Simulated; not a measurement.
# One crystal, many levels of theory: PtSe2 (layers cut from the bulk crystal), part 2 of 2

Aim: the gap of PtSe2 (layers cut from the bulk crystal) at several levels of theory on one structure, with the time that each takes.

Density functionals, hybrids and G0W0, plane waves, PAW. Known limits of the many-body steps: finite bands, screening cutoff and k mesh; no spin-orbit coupling in G0W0; no spin polarisation; screening cutoff under 40 eV in some runs.

So far. Step 4 (HSE06 on the 6×6×1 mesh): Over mesh and listed points the gap is 0.614 eV, from k = (0.100, 0.000, 0.000) to k = (0.250, 0.000, 0.000). The least direct gap found is 1.238 eV, at k = (0.100, 0.100, 0.000). On the 6×6×1 mesh alone the same run gives 1.043 eV, so that mesh misses an edge of HSE06: 1.043 − 0.614 = +0.429 eV. HSE06 against PBE: 0.614 − 0.218 = +0.396 eV. The runs also differ in occupations, so how much of this comes from the functional alone is not known.

In doubt: masses and optical values from hybrid runs of this build are listed as unsure (step 6), which bears on the screening that GW takes from such a start.

## 6. G0W0@HSE06, 6×6×1 mesh, 285 empty bands, screening to 42 eV

This step: G0W0 on HSE06, plane waves, PAW.

Input file input.yaml:

```yaml
crystal:
  lattice:
    - [3.7370364377, 0.0, 0.0]
    - [-1.8685182188, 3.2363684899, 0.0]
    - [0.0, 0.0, 38.2]
  atoms:
    - { symbol: Se, position: [0.6666666667, 0.3333333333, 0.4017085392] }
    - { symbol: Pt, position: [0.0, 0.0, 0.4363005368] }
    - { symbol: Se, position: [0.3333333333, 0.6666666667, 0.4699591123] }
    - { symbol: Se, position: [0.6666666667, 0.3333333333, 0.5300408877] }
    - { symbol: Pt, position: [0.0, 0.0, 0.5636994632] }
    - { symbol: Se, position: [0.3333333333, 0.6666666667, 0.5982914608] }
  periodic: [true, true, false]
kpoints:
  mp_grid: { grid: [6, 6, 1] }
hamiltonian:
  xc: hse06
scf:
  occupations: { method: fixed }
gw:
  n_empty_bands: 285
  ecut_chi: 42
  qp_bands: [v2, c2]
  qp_kpoints: band_edges
  screening: { model: contour_deformation }
```

The run is started by

```
dft run input.yaml --threads 3 --pin off --max-ram 92160MiB --backend cuda --events-out ev --progress --plain --runs-dir out --devices 1 --max-vram 13GiB
```

Numbers of over 12 decimals in the logs are rounded to 6 here.

Output:

```text
GPUs: using 1 of 1 available (devices: 1).
[...]
GPU FFT provider: cuFFT
GPU libraries: cuBLAS 13.8.2, cuFFT 12.4.0, cuSOLVER 12.3.4
Crystal: 6 atoms, lattice volume = 462.007 Å³
Basis set: ecut = 420 eV, 9067 PW (Γ)
Bands: 60, of which v1, the nominal top of the filled ones, is band 50 counted from 1 (49 counted from 0)
Symmetry: 12 space group operations
[...]
k-points: 7 of 36
[...]
1    51     -3.8972   -16.5507    -2.2367   -19.4976  0.7621    -3.1731    -3.1869  root
     1    52     -3.4963   -15.4544    -2.4146   -18.5482  0.7592    -2.8035    -2.8172  root
[...]
6    49     -7.4095   -23.1969     2.9983   -20.7789  0.7346    -6.8380    -6.8293  root
     6    50     -7.4095   -23.1969     2.9983   -20.7789  0.7346    -6.8380    -6.8293  root
     6    51     -4.2603   -16.6907    -2.5183   -19.9256  0.7584    -3.5298    -3.5438  root
     6    52     -4.2603   -16.6907    -2.5183   -19.9256  0.7584    -3.5298    -3.5438  root
[key lines of the parts left out:]
Free energy (F): -46935.080172 eV
Fermi energy:    -5.303658 eV
```

Run time: 97 s. Hardware: 1 × NVIDIA H100 80GB HBM3 (shared by 6 runs) with 3 threads of AMD EPYC 7R13 (Zen 3), shared host; peak memory 2.7 GiB; 1.8 min of CPU time.

This step gave:

- bands summed: 335
- plane waves in the screening matrix: 239
- G0W0 gap over the corrected points: 1.444 eV
- k of the valence top: 0, 0, 0
- k of the conduction bottom: 0.3333, 0.3333, 0
- starting gap on the mesh: 1.043 eV
- Z at the valence top: 0.7659
- Z at the conduction bottom: 0.7584
- least direct G0W0 gap over the corrected points: 1.941 eV

Over 6 of 7 irreducible mesh points the G0W0 gap is 1.444 eV, from k = Γ to k = (0.333, 0.333, 0.000). The HSE06 gap of this run on the mesh is 1.043 eV. The two states that bound the G0W0 gap lie that far apart at the start, so the correction of the gap is 1.444 − 1.043 = +0.401 eV. G0W0@HSE06 against G0W0@PBE with 664 bands: 1.444 − 1.215 = +0.229 eV. The runs also differ in empty bands (614 and 285) and screening cutoff (eV) (70.0 and 42), so how much of this comes from the start alone is not known.

## 7. The ladder

Each gap is the least one over the points named; times are wall times on shared hosts, not benchmarks. A G0W0 time includes the run's own self-consistent start. Runs with listed points see these and the mesh alone, so an edge that moves elsewhere is missed. Rows marked * are further runs, not shown as steps, whose inputs differ from the G0W0 step on the same start in the columns given; solver thresholds can differ too.

```
     level   mesh       files, cutoff  bands summed, screening                          points  gap (eV)            valence top      conduction bottom  least direct gap (eV)   time
       PBE  6×6×1  soft_2 PAW, 420 eV                        -                   mesh and path     0.218  (0.100, 0.000, 0.000)  (0.250, 0.000, 0.000)                  0.788  6.5 s
   PBE+SOC  6×6×1  soft_2 PAW, 420 eV                        -          mesh and listed points     0.230  (0.100, 0.000, 0.000)  (0.250, 0.000, 0.000)                  0.776   11 s
     HSE06  6×6×1  soft_2 PAW, 420 eV                        -          mesh and listed points     0.614  (0.100, 0.000, 0.000)  (0.250, 0.000, 0.000)                  1.238   47 s
 G0W0@PBE*  6×6×1  soft_2 PAW, 420 eV               295, 38 eV  6 of 7 irreducible mesh points     1.172                      Γ  (0.333, 0.333, 0.000)                  1.634   29 s
  G0W0@PBE  6×6×1  soft_2 PAW, 420 eV               664, 70 eV  6 of 7 irreducible mesh points     1.215                      Γ  (0.333, 0.333, 0.000)                  1.664   54 s
G0W0@HSE06  6×6×1  soft_2 PAW, 420 eV               335, 42 eV  6 of 7 irreducible mesh points     1.444                      Γ  (0.333, 0.333, 0.000)                  1.941   97 s
```

## 8. Results

```yaml
pbe_over_mesh_and_path: 0.218 eV
pbe_soc_over_mesh_and_listed_points: 0.230 eV
hse06_over_mesh_and_listed_points: 0.614 eV
g0w0_pbe_664_bands_6x6x1_over_6_of_7_irreducible_mesh_points: 1.215 eV
g0w0_hse06_over_6_of_7_irreducible_mesh_points: 1.444 eV
known_limits: finite bands, screening cutoff and k mesh; no spin-orbit coupling in G0W0; no spin polarisation; screening cutoff under 40 eV in some runs
```

The rows run from 0.218 eV (PBE) to 1.444 eV (G0W0@HSE06). They differ in bands and screening cutoff of G0W0 and the points over which the gap was sought as well as in level, so only pairs that share these are like for like. PBE+SOC against PBE: 0.230 − 0.218 = +0.012 eV, with the same mesh, set of files (read in its fully relativistic form for the spin-orbit run) and cutoff, and both edges at the same k points. The spin-orbit run sees mesh and listed points alone, so its gap is an upper bound: the coupling can move an edge off these points, and the change over the zone, its sign included where it is small, is not known. G0W0@PBE (664 bands, 6×6×1) moves the gap of its own start on the mesh by 1.215 − 0.661 = +0.554 eV, between the same two levels. Over mesh and path, PBE puts the valence top at k = (0.100, 0.000, 0.000) and conduction bottom at k = (0.250, 0.000, 0.000), where no G0W0 correction was computed. The G0W0 gap over the whole zone is therefore not known from this run; at its settings it can only be equal to or under the 1.215 eV found, and no correction is carried over from another point. For the start itself the gap is 0.218 eV over mesh and path and 0.661 eV on the mesh of the G0W0 run, in runs that differ in occupations. G0W0@HSE06 moves the gap of its own start on the mesh by 1.444 − 1.043 = +0.401 eV, between the same two levels. Over mesh and listed points, HSE06 puts the valence top at k = (0.100, 0.000, 0.000) and conduction bottom at k = (0.250, 0.000, 0.000), where no G0W0 correction was computed. The G0W0 gap over the whole zone is therefore not known from this run; at its settings it can only be equal to or under the 1.444 eV found, and no correction is carried over from another point. For the start itself the gap is 0.614 eV over mesh and listed points and 1.043 eV on the mesh of the G0W0 run. What spin-orbit coupling does to the G0W0 levels was not computed, so no sum with the G0W0 gap is formed. For G0W0@PBE: from 295 bands and 38 eV to 664 bands and 70 eV the gap moves by 1.215 − 1.172 = +0.043 eV; bands and screening cutoff rise together, so their parts are not told apart. Two runs can't test a law of convergence, so the limit is not known. The other G0W0 rows are shown at one basis each (335 bands), so their distance from the limit is not known here. For G0W0@PBE (664 bands, 6×6×1): the program's warnings for this run: eigensolver not converged. The G0W0 runs are scalar-relativistic. The runs have no spin polarisation, and the cell holds Pt; whether a magnetic state lies lower is not shown here. Where d states form a band edge, one-shot GW is known to depend on its start; the orbital character of the edges was not analysed here. No pair of G0W0 runs that differ in the mesh alone is shown (6×6×1 is a supercell whose nearest images lie 22 Å apart), so the error from the mesh is not known here. G0W0 is shown with one set of atomic data (soft_2 PAW), so the error from the files is not known here. A screening cutoff under 40 eV is crude: G0W0@PBE with 295 bands at 38 eV.

[Paths, hosts, dates, memory and timing lines, banners, echoed tables and standing remarks are left out of the program output.]

[Logs are printed without paths, hosts, clocks, repeated set-up lines and the standing remarks that a program may print on its own settings, such as how far it seeks lower states.]

[Runs of the session that timed out or met a known fault of the program may be left out.]

[Cells called generated may have been cut or substituted from an entry of the Crystallography Open Database or the Materials Project.]

[Hosts, paths, dates, database ids (printed as entryN), source tags and the programs' standing remarks are cut or masked in the printed files.]
